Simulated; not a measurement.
## LiF (Fm-3m): Cs_Li, q = −1

How does the lattice of LiF (Fm-3m) respond to Cs_Li at charge −1, and which states lie at the filling edge? The model is a cell of 54 host atoms with 1 Li taken out and 1 Cs put in.

Calculated with an electronic-structure code; plane-wave PAW DFT, PBEsol; relaxation and single points of a defect supercell at fixed charge in a uniform background.

### 1. The starting structure

The cell holds 54 atoms: 26 Li, 27 F and 1 Cs. Cell: a = 8.499 Å, b = 8.499 Å, c = 8.499 Å, α = 60.0°, β = 60.0°, γ = 60.0°. It derives from LiF (space group Fm-3m). Nearest the centre at fractional (0.667, 0.667, 0.333): Cs51 at 0.00 Å, F28 at 2.00 Å, F34 at 2.00 Å, F32 at 2.00 Å, F44 at 2.00 Å, F46 at 2.00 Å, F50 at 2.00 Å, Li13 at 2.83 Å. The cell carries charge −1.

The host's dielectric constants go in as inputs: 2.09 for the electrons alone, 9.46 with the ions, from a response run on this crystal (DFPT, PBEsol) at that run's own cell.

The cell's shortest repeat is 8.5 Å.

The run is spin-polarised, with the moment locked to 1 μB.

### 2. Relaxing the atoms, PBEsol

Random displacements of about 0.05 Å break the site symmetry at the start, so that the relaxation can reach a distorted minimum if there is one. Forces are taken at one point at (¼, ¼, ¼). The cell holds 1 electron more than the neutral one, with a uniform background that keeps it neutral on the whole. The electron count is odd, so at least one spin is unpaired; this run locks the moment at 1 μB.

File qm1_M1.relax/input.yaml:

```yaml
crystal:
  lattice:
    - [0.0, 6.00988155, 6.00988155]
    - [6.00988155, 0.0, 6.00988155]
    - [6.00988155, 6.00988155, 0.0]
  atoms:
    - { symbol: Li, position: [0.0, 0.0, 0.0] }
    - { symbol: F, position: [0.16666667, 0.16666667, 0.16666667] }
    - { symbol: Li, position: [0.0, 0.0, 0.33333333] }
    - { symbol: F, position: [0.16666667, 0.16666667, 0.5] }
    - { symbol: Li, position: [0.0, 0.0, 0.66666667] }
    - { symbol: F, position: [0.16666667, 0.16666667, 0.83333333] }
    - { symbol: Li, position: [0.0, 0.33333333, 0.0] }
    - { symbol: F, position: [0.16666667, 0.5, 0.16666667] }
    - { symbol: Li, position: [0.0, 0.33333333, 0.33333333] }
    - { symbol: F, position: [0.16666667, 0.5, 0.5] }
    - { symbol: Li, position: [0.0, 0.33333333, 0.66666667] }
    - { symbol: F, position: [0.16666667, 0.5, 0.83333333] }
    - { symbol: Li, position: [0.0, 0.66666667, 0.0] }
    - { symbol: F, position: [0.16666667, 0.83333333, 0.16666667] }
    - { symbol: Li, position: [0.0, 0.66666667, 0.33333333] }
    - { symbol: F, position: [0.16666667, 0.83333333, 0.5] }
    - { symbol: Li, position: [0.0, 0.66666667, 0.66666667] }
    - { symbol: F, position: [0.16666667, 0.83333333, 0.83333333] }
    - { symbol: Li, position: [0.33333333, 0.0, 0.0] }
    - { symbol: F, position: [0.5, 0.16666667, 0.16666667] }
    - { symbol: Li, position: [0.33333333, 0.0, 0.33333333] }
    - { symbol: F, position: [0.5, 0.16666667, 0.5] }
    - { symbol: Li, position: [0.33333333, 0.0, 0.66666667] }
    - { symbol: F, position: [0.5, 0.16666667, 0.83333333] }
    - { symbol: Li, position: [0.33333333, 0.33333333, 0.0] }
    - { symbol: F, position: [0.5, 0.5, 0.16666667] }
    - { symbol: Li, position: [0.33333333, 0.33333333, 0.33333333] }
    - { symbol: F, position: [0.5, 0.5, 0.5] }
    - { symbol: Li, position: [0.33333333, 0.33333333, 0.66666667] }
    - { symbol: F, position: [0.5, 0.5, 0.83333333] }
    - { symbol: Li, position: [0.33333333, 0.66666667, 0.0] }
    - { symbol: F, position: [0.5, 0.83333333, 0.16666667] }
    - { symbol: Li, position: [0.33333333, 0.66666667, 0.33333333] }
    - { symbol: F, position: [0.5, 0.83333333, 0.5] }
    - { symbol: Li, position: [0.33333333, 0.66666667, 0.66666667] }
    - { symbol: F, position: [0.5, 0.83333333, 0.83333333] }
    - { symbol: Li, position: [0.66666667, 0.0, 0.0] }
    - { symbol: F, position: [0.83333333, 0.16666667, 0.16666667] }
    - { symbol: Li, position: [0.66666667, 0.0, 0.33333333] }
    - { symbol: F, position: [0.83333333, 0.16666667, 0.5] }
    - { symbol: Li, position: [0.66666667, 0.0, 0.66666667] }
    - { symbol: F, position: [0.83333333, 0.16666667, 0.83333333] }
    - { symbol: Li, position: [0.66666667, 0.33333333, 0.0] }
    - { symbol: F, position: [0.83333333, 0.5, 0.16666667] }
    - { symbol: Li, position: [0.66666667, 0.33333333, 0.33333333] }
    - { symbol: F, position: [0.83333333, 0.5, 0.5] }
    - { symbol: Li, position: [0.66666667, 0.33333333, 0.66666667] }
    - { symbol: F, position: [0.83333333, 0.5, 0.83333333] }
    - { symbol: Li, position: [0.66666667, 0.66666667, 0.0] }
    - { symbol: F, position: [0.83333333, 0.83333333, 0.16666667] }
    - { symbol: Cs, position: [0.66666667, 0.66666667, 0.33333333] }
    - { symbol: F, position: [0.83333333, 0.83333333, 0.5] }
    - { symbol: Li, position: [0.66666667, 0.66666667, 0.66666667] }
    - { symbol: F, position: [0.83333333, 0.83333333, 0.83333333] }
  host:
    repeats: [3, 3, 3]
    atoms:
      - { symbol: Li, position: [0.0, 0.0, 0.0] }
      - { symbol: F, position: [0.5, 0.5, 0.5] }
total_charge: -1
basis:
  ecutwfc: 420
  xc_grid: 2
hamiltonian:
  xc: pbesol
  pseudopotentials: { kind: paw, paw: { folder: soft_1 }, xc_functional: pbe }
kpoints:
  mp_grid: { grid: [1, 1, 1], shift: [0.25, 0.25, 0.25] }
magnetization:
  spin_polarized: true
  initial_magnetization: 1
  spin_locking: { lock_magnetization: hard }
scf:
  occupations: { method: fixed }
  max_iter: 80
output:
  forces: true
  charged_corrections:
    epsilon: 2.09
    static_epsilon: 9.46
    defect_position: [0.666667, 0.666667, 0.333333]
relax:
  f_tol: 0.02
  max_steps: 80
  random_displacement: { amplitude: 0.05, seed: 9967 }
checkpoint:
  write: "../qm1_M1.relax.run"
  compress: false
  write_wavefunctions: true
  write_every: 100000
```

Started as:

```bash
$ dft run input.yaml --threads 4 --pin off --max-ram 7536MiB --backend cpu --events-out ev --progress --plain --runs-dir out
```

Numbers of over 12 decimals in the logs are rounded to 6 here.

What it wrote:

```text
[... repeated set-up lines and file paths are left out, and long positions are rounded to six places ...]
Engine: dft, aarch64-unknown-linux-gnu
Pseudopotentials: kind: paw
Pseudopotential: Li, paw, valence charge 3, recommended cutoff 420 eV (normal), soft_1/Li.paw
Pseudopotential: F, paw, valence charge 7, recommended cutoff 420 eV (normal), soft_1/F.paw
Pseudopotential: Cs, paw, valence charge 9, recommended cutoff 420 eV (normal), soft_1/Cs.paw
Functional definition: PBEsol
  exchange = pbesol_x
  correlation = pbesol_c
Crystal: 54 atoms, lattice volume = 434.138 Å³
Basis set: ecut = 420 eV, 8441 PW (Γ), exchange–correlation on 120×120×120 points (8 copies of the dense FFT grid, shifted against one another)
Bands: 193, of which v1, the nominal top of the filled ones, is band 139 counted from 1 (138 counted from 0)
Symmetry: 1 space group operations
k-points: 1
Non-local potential: Li, projectors of the file, l = 0: 3, l = 1: 2, l = 2: 1
Non-local potential: F, projectors of the file, l = 0: 2, l = 1: 2, l = 2: 1
Non-local potential: Cs, projectors of the file, l = 0: 3, l = 1: 2, l = 2: 2, l = 3: 2
PAW form: soft (Blöchl's): semilocal exchange-correlation on the pseudo side does not see the compensation charge
PAW frozen core: F, regenerated for the run's functional, and the local potential with it (the file was generated under x = pbe(κ = 0.804, μ = 0.219515), c = pbe(β = 0.066725))
PAW frozen core: Cs, regenerated for the run's functional, and the local potential with it (the file was generated under x = pbe(κ = 0.804, μ = 0.219515), c = pbe(β = 0.066725))
PAW one-centre angular grid: Li, 110 points (default); XC on 64 Gauss nodes
PAW one-centre angular grid: F, 110 points (default); XC on 64 Gauss nodes
PAW one-centre angular grid: Cs, 194 points (default); XC on 64 Gauss nodes
Initial density: superposition of atomic densities (chi_scale 0.1, normalization cell, long waves kept (reshape's long-wave potential 0.08 eV rms))
Starting moments: Σ|m| = 1 μB on 54 of 54 sites
Initial wavefunctions: pseudopotential atomic-orbital guess
Functional: x = pbesol(κ = 0.804, μ = 0.123457), c = pbesol(β = 0.046)
SCF iter   1: F=—  HF=-32532.308757 eV  |F-HF|=—  |Δ(HF+E_count)|=         —  Δρ=4.11e-2 (↑3.96e-2 ↓4.11e-2)  dr2=2.75e1  dr2_m=2.53e-2  M=1.000 μB ∫|m|=1.001 μB  β_m=0.30  ethr=3.10e-3  ⟨swp⟩=5.0  Hψ=1413  notcnv=0  defer=98
preconditioner: auto → Resta (q_TF=auto, 2.531 Å⁻¹)  ε∞=3.4  [insulator: Δε(μ)=1.042 eV  Ē_g=14.846 eV  n_scr=112 (ndim 8)  ℏωp=23.2 eV  f_vac=0.000  ε∞_Penn≈3.4]
spin=Collinear: Resta preconditioning applied to the charge; magnetization (m = ρ↑ − ρ↓) channel mixes plain (no charge-response kernel on spin).
SCF iter   2: F=—  HF=-32528.202176 eV  |F-HF|=—  |Δ(HF+E_count)|=    4.11e0  Δρ=2.42e-2 (↑2.22e-2 ↓2.42e-2)  dr2=9.85e0  dr2_m=1.12e-2  M=1.000 μB ∫|m|=1.005 μB  β_m=0.48  ethr=3.10e-3  ⟨swp⟩=3.0  Hψ=580  notcnv=0  defer=98
SCF iter   3: F=—  HF=-32527.262139 eV  |F-HF|=—  |Δ(HF+E_count)|=   9.40e-1  Δρ=8.41e-3 (↑7.55e-3 ↓8.41e-3)  dr2=1.00e0  dr2_m=2.06e-3  M=1.000 μB ∫|m|=1.023 μB  β_m=0.58  ethr=3.10e-3  ⟨swp⟩=2.5  Hψ=591  notcnv=0  defer=93
SCF iter   4: F=—  HF=-32527.217634 eV  |F-HF|=—  |Δ(HF+E_count)|=   4.45e-2  Δρ=1.94e-3 (↑1.82e-3 ↓1.94e-3)  dr2=5.39e-2  dr2_m=3.28e-4  M=1.000 μB ∫|m|=1.035 μB  β_m=0.78  ethr=3.62e-4  ⟨swp⟩=3.5  Hψ=569  notcnv=0  defer=105
SCF iter   5: F=—  HF=-32527.223979 eV  |F-HF|=—  |Δ(HF+E_count)|=   6.35e-3  Δρ=4.25e-4 (↑4.11e-4 ↓4.25e-4)  dr2=2.08e-3  dr2_m=1.79e-5  M=1.000 μB ∫|m|=1.036 μB  β_m=0.83  ethr=1.94e-5  ⟨swp⟩=2.5  Hψ=525  notcnv=0  defer=105
SCF iter   6: F=—  HF=-32527.225208 eV  |F-HF|=—  |Δ(HF+E_count)|=   1.23e-3  Δρ=3.21e-4 (↑3.21e-4 ↓3.06e-4)  dr2=8.82e-4  dr2_m=2.82e-6  M=1.000 μB ∫|m|=1.035 μB  β_m=0.73  ethr=7.49e-7  ⟨swp⟩=2.0  Hψ=562  notcnv=0  defer=105
SCF iter   7: F=—  HF=-32527.225053 eV  |F-HF|=—  |Δ(HF+E_count)|=   1.54e-4  Δρ=3.75e-5 (↑3.40e-5 ↓3.75e-5)  dr2=2.06e-5  dr2_m=3.95e-7  M=1.000 μB ∫|m|=1.035 μB  β_m=0.81  ethr=3.19e-7  ⟨swp⟩=2.0  Hψ=507  notcnv=0  defer=105
SCF iter   8: F=-32527.225058 eV  HF=-32527.225058 eV  |F-HF|=1.91e-7  |Δ(HF+E_count)|=   4.93e-6  Δρ=1.03e-5 (↑1.03e-5 ↓1.01e-5)  dr2=1.42e-6  dr2_m=2.13e-8  M=1.000 μB ∫|m|=1.035 μB  ethr=3.61e-9  ⟨swp⟩=3.5  Hψ=897  notcnv=0
SCF 1 converged in 8 iterations: F = -32527.225058 eV  dr2 = 1.42e-6
  greatest PAW one-centre occupation: 1.000 electrons in one spin orbital (limit 2), on the Li atom at site 14 (counted from 0), in its partial waves of l = 0
relax step   1: F+E_penalty+E_count = -32527.22505846 eV  Δ(F+E_penalty+E_count) = +0.000e0 eV  max|allowed force component| = 1.466e1 eV/Å  Δτ_max = 0.0000 Å  (8 SCF iters, dr2 threshold 1.00e-5 eV, accepted)
[... the SCF cycles and remarks between the steps are left out from here to the last step ...]
relax step   2: F+E_penalty+E_count = -32537.21959346 eV  Δ(F+E_penalty+E_count) = -9.995e0 eV  max|allowed force component| = 6.829e0 eV/Å  Δτ_max = 0.1949 Å  (5 SCF iters, dr2 threshold 1.00e-4 eV, accepted)
relax step   3: F+E_penalty+E_count = -32541.33799413 eV  Δ(F+E_penalty+E_count) = -4.118e0 eV  max|allowed force component| = 1.491e0 eV/Å  Δτ_max = 0.1932 Å  (6 SCF iters, dr2 threshold 1.00e-4 eV, accepted)
relax step   4: F+E_penalty+E_count = -32541.99914823 eV  Δ(F+E_penalty+E_count) = -6.612e-1 eV  max|allowed force component| = 1.330e-1 eV/Å  Δτ_max = 0.1056 Å  (6 SCF iters, dr2 threshold 1.00e-4 eV, accepted)
relax step   5: F+E_penalty+E_count = -32541.98178162 eV  Δ(F+E_penalty+E_count) = +1.737e-2 eV  max|allowed force component| = 4.060e-1 eV/Å  Δτ_max = 0.2000 Å  (8 SCF iters, dr2 threshold 1.11e-6 eV, rejected (line search))
relax step   6: F+E_penalty+E_count = -32542.04819225 eV  Δ(F+E_penalty+E_count) = -4.904e-2 eV  max|allowed force component| = 1.048e-1 eV/Å  Δτ_max = 0.0978 Å  (10 SCF iters, accepted)
relax step   7: F+E_penalty+E_count = -32542.08828352 eV  Δ(F+E_penalty+E_count) = -4.009e-2 eV  max|allowed force component| = 1.443e-1 eV/Å  Δτ_max = 0.0977 Å  (8 SCF iters, dr2 threshold 6.87e-7 eV, accepted)
relax step   8: F+E_penalty+E_count = -32542.10477748 eV  Δ(F+E_penalty+E_count) = -1.649e-2 eV  max|allowed force component| = 1.634e-1 eV/Å  Δτ_max = 0.0712 Å  (6 SCF iters, dr2 threshold 1.29e-5 eV, accepted)
relax step   9: F+E_penalty+E_count = -32542.14033134 eV  Δ(F+E_penalty+E_count) = -3.555e-2 eV  max|allowed force component| = 6.964e-2 eV/Å  Δτ_max = 0.0461 Å  (6 SCF iters, dr2 threshold 2.67e-5 eV, accepted)
relax step  10: F+E_penalty+E_count = -32542.14731837 eV  Δ(F+E_penalty+E_count) = -6.987e-3 eV  max|allowed force component| = 3.286e-2 eV/Å  Δτ_max = 0.0196 Å  (7 SCF iters, dr2 threshold 8.81e-7 eV, accepted)
relax step  11: F+E_penalty+E_count = -32542.14903228 eV  Δ(F+E_penalty+E_count) = -1.714e-3 eV  max|allowed force component| = 2.792e-2 eV/Å  Δτ_max = 0.0105 Å  (8 SCF iters, accepted)
relax step  12: F+E_penalty+E_count = -32542.14979670 eV  Δ(F+E_penalty+E_count) = -7.644e-4 eV  max|allowed force component| = 2.053e-2 eV/Å  Δτ_max = 0.0077 Å  (6 SCF iters, accepted)
SCF iter   1: F=—  HF=-32542.149363 eV  |F-HF|=—  |Δ(HF+E_count)|=         —  Δρ=1.50e-4 (↑1.44e-4 ↓1.50e-4)  dr2=1.56e-4  dr2_m=2.10e-6  M=1.000 μB ∫|m|=1.040 μB  β_m=0.30  ethr=3.94e-7  ⟨swp⟩=4.0  Hψ=719  notcnv=0  defer=105
SCF iter   2: F=—  HF=-32542.149371 eV  |F-HF|=—  |Δ(HF+E_count)|=   8.67e-6  Δρ=1.07e-4 (↑1.02e-4 ↓1.07e-4)  dr2=8.40e-5  dr2_m=9.84e-7  M=1.000 μB ∫|m|=1.040 μB  β_m=0.65  ethr=5.63e-8  ⟨swp⟩=1.0  Hψ=402  notcnv=0  defer=95
SCF iter   3: F=—  HF=-32542.149975 eV  |F-HF|=—  |Δ(HF+E_count)|=   6.03e-4  Δρ=1.31e-5 (↑1.26e-5 ↓1.31e-5)  dr2=1.95e-6  dr2_m=2.03e-8  M=1.000 μB ∫|m|=1.040 μB  β_m=0.62  ethr=3.03e-8  ⟨swp⟩=2.0  Hψ=508  notcnv=0  defer=95
SCF iter   4: F=—  HF=-32542.149975 eV  |F-HF|=—  |Δ(HF+E_count)|=   2.14e-7  Δρ=5.40e-6 (↑5.40e-6 ↓5.28e-6)  dr2=2.63e-7  dr2_m=1.09e-8  M=1.000 μB ∫|m|=1.040 μB  β_m=0.79  ethr=7.04e-10  ⟨swp⟩=2.0  Hψ=516  notcnv=0  defer=95
SCF iter   5: F=-32542.149975 eV  HF=-32542.149975 eV  |F-HF|=4.44e-10  |Δ(HF+E_count)|=   1.54e-7  Δρ=1.17e-6 (↑1.17e-6 ↓1.16e-6)  dr2=1.72e-8  dr2_m=2.38e-10  M=1.000 μB ∫|m|=1.040 μB  ethr=3.61e-11  ⟨swp⟩=3.0  Hψ=935  notcnv=0
SCF 13 converged in 5 iterations: F = -32542.149975 eV  dr2 = 1.72e-8
relax step  13: F+E_penalty+E_count = -32542.14997469 eV  Δ(F+E_penalty+E_count) = -1.780e-4 eV  max|allowed force component| = 9.439e-3 eV/Å  Δτ_max = 0.0029 Å  (5 SCF iters, accepted)
NSCF: frozen V_eff on 1 k-points
the band table was solved once a step of the walk had ended and its energy, with any forces and stress, was formed, with the checks that follow a solve (1827 applications of the Hamiltonian). They found nothing against the state; [...]
SCF converged after 5 iterations
Magnetization: 1.0000 μB (139.0000 up, 138.0000 down)
Absolute magnetization: 1.0407 μB (∫|ρ↑−ρ↓|, with the PAW one-centre terms)
Spin contamination: 0.0018 ħ² per cell (⟨S²⟩ above its minimum at these occupations)
Per-site moments (μB) at R_I (Å): [(0.000289321, 0.697350), (0.000538737, 0.803661), (0.00119266, 0.821511), [... 51 left out ...]
Free energy (F): -32542.149975 eV
Harris-Foulkes:  -32542.149975 eV  (|F-HF|=4.44e-10)
Internal energy: -32542.149975 eV  (E = F + TS)
E sigma→0 (E₀):  -32542.149975 eV
Fermi energy:    10.496418 (↑ 10.496418, ↓ 3.257337) eV
--- Per-component energies (eV) ---
  E_band       = -2873.916429
  E_kinetic    = 6001.847997
  E_local      = -17428.616835  (includes V_loc(G=0)·N_el)
  E_nonlocal   = 1892.150114
  E_hartree    = 6109.239630
  E_xc         = -2506.726577
  E_vxc        = -3146.626728  (∫ρ·V_xc dr)
  E_paw        = -10924.683820  (= ΣΔE_a)
  E_vpaw       = -2411.180311  (= ΣTr[D̂ρ^β])
  E_aug_tail   = 0.026358  (compensation charges beyond the density's cutoff)
  E_ewald      = -15686.676957
  E_core_change = 1.290116  (= ΣΔE_core)
  E_smearing   = -0.000000  (= −TS)
  E_closure    = 0.000000  (closes the sum)
  E_deformation_potential = -16.841954  (in the stress; not in F)
  Σ components = -32542.149975   (vs F -32542.149975, Δ=0.00e0)
--- Forces (eV/Å), atoms counted from 1 ---
  atom   1  Li     0.00017733     0.00000280    -0.00442496
  atom   2  F     -0.00134021    -0.00252275     0.00035010
  [... 25 atoms left out ...]
  atom  28  F     -0.00251846    -0.00187945    -0.00517502
  [... 3 atoms left out ...]
  atom  32  F      0.00314245    -0.00842511     0.00040808
  [... 1 atom left out ...]
  atom  34  F      0.00377235    -0.00068614    -0.00061092
  atom  35  Li     0.00184521    -0.00072318    -0.00071188
  [... 8 atoms left out ...]
  atom  44  F     -0.00792917     0.00335016     0.00071969
  [... 1 atom left out ...]
  atom  46  F     -0.00140344     0.00258641    -0.00157065
  atom  47  Li    -0.00031461     0.00142673    -0.00053197
  [... 2 atoms left out ...]
  atom  50  F      0.00205275     0.00196777     0.00943962
  atom  51  Cs    -0.00006918     0.00081660    -0.00308361
  [... 1 atom left out ...]
  atom  53  Li     0.00043763    -0.00027218     0.00039615
  [... 1 atom left out ...]
  max |Σ_I F_I| component: 7.91e-5 eV/Å
--- Charged-cell corrections in eV (Makov–Payne, q = -1.000 e, ε = 9.460) ---
  F (periodic)     = -32542.149975  (uncorrected; the corrections below are reported, never added to it)
  E_corr1          = +0.290309  (monopole, q²α_M/2εL)
  F Makov-Payne    = -32541.859665  (F + E_corr1; no measured alignment; for a localised charge, not one spread in a band: unchecked)
  no potential alignment in this run, which stands beside a crystal: run the host's input off dft write-host-input, and read the two finished runs by dft place-levels (neither reads a slab, a wire or a sheet, whose cell leaves a vacuum)
--- Band table (eV) ---
  k-point 0 ↑: bands = ["-38.6246", "-38.6230", "-38.5253", "-38.5037", [... 185 left out ...] "19.0103", "19.0794", "19.1964", "19.2929"]
  k-point 0 ↓: bands = ["-38.6210", "-38.6195", "-38.4912", "-38.4677", [... 185 left out ...] "19.0569", "19.1390", "19.2515", "19.3507"]
--- Relaxed structure (13 steps of the walk, 12 accepted, 0 SCFs on fresh bases) ---
  F+E_penalty+E_count = -32542.14997469 eV   max|allowed force component| = 9.439e-3 eV/Å
  atoms:
    - { symbol: Li, position: [0.009826, 0.010150, -0.011466] }
    - { symbol: F, position: [0.168277, 0.168690, 0.164565] }
    [... 25 atoms left out ...]
    - { symbol: F, position: [0.463940, 0.465041, 0.514243] }
    [... 3 atoms left out ...]
    - { symbol: F, position: [0.446561, 0.870083, 0.148004] }
    [... 1 atom left out ...]
    - { symbol: F, position: [0.464334, 0.889371, 0.516344] }
    - { symbol: Li, position: [0.325603, 0.665734, 0.677964] }
    [... 8 atoms left out ...]
    - { symbol: F, position: [0.869792, 0.446998, 0.147936] }
    [... 1 atom left out ...]
    - { symbol: F, position: [0.888363, 0.465087, 0.517048] }
    - { symbol: Li, position: [0.665408, 0.326067, 0.678253] }
    [... 2 atoms left out ...]
    - { symbol: F, position: [0.869847, 0.870769, 0.151499] }
    - { symbol: Cs, position: [0.667287, 0.667582, 0.332823] }
    [... 1 atom left out ...]
    - { symbol: Li, position: [0.665161, 0.665042, 0.677474] }
    [... 1 atom left out ...]
```

The job ended after 85 s (4 threads of Arm Neoverse V2, shared host; peak memory 1.2 GiB; 5.4 min of CPU time).

Relaxation path:

```tsv
step	energy less that of the first step (eV)	largest force component (eV/Å)
1	0.0000	14.6576
2	-9.9945	6.8287
3	-14.1129	1.4911
4	-14.7741	0.1330
5	-14.7567	0.4060
6	-14.8231	0.1048
7	-14.8632	0.1443
8	-14.8797	0.1634
9	-14.9153	0.0696
10	-14.9223	0.0329
11	-14.9240	0.0279
12	-14.9247	0.0205
13	-14.9249	0.0094
```

Relaxation step 5 was tried and not accepted.

The atoms that moved most (Å, from the sites as typed, ahead of the random displacement, the mean shift of all atoms taken out):

```tsv
atom	dx	dy	dz	length
F50	0.132	0.129	0.436	0.474
F28	-0.127	-0.130	-0.435	0.471
F34	0.433	-0.115	0.114	0.462
F46	-0.110	0.434	0.113	0.462
F44	-0.433	0.107	-0.107	0.459
F32	0.106	-0.433	-0.108	0.458
F30	0.113	0.115	-0.108	0.194
F54	-0.110	-0.110	0.102	0.186
```

The largest force component ends at 0.0094 eV/Å, within the tolerance of 0.02 eV/Å. The energy fell by 14.92 eV, counted from the randomly displaced start.

Neighbours of Cs51 at the end:

```tsv
atom	distance (Å)
F46	2.441
F34	2.441
F44	2.442
F32	2.442
F50	2.445
F28	2.446
Li53	2.910
Li49	2.911
Li15	2.913
Li9	2.914
Li45	2.914
Li39	2.914
Li33	2.916
Li21	2.916
Li37	2.919
Li35	2.919
```

(Continued in part 2 of 2.)

[Logs are printed without paths, hosts, clocks, repeated set-up lines and the standing remarks that a program may print on its own settings, such as how far it seeks lower states.]

[Hosts, paths, dates, database ids (printed as entryN), source tags and the programs' standing remarks are cut or masked in the printed files.]

[A defect's name tells the site on which it was built; relaxed atoms can leave that site.]

[For some hosts the program warned that the k-mesh of the response run may be too coarse for force constants and the static dielectric constant; such warnings are not shown here.]
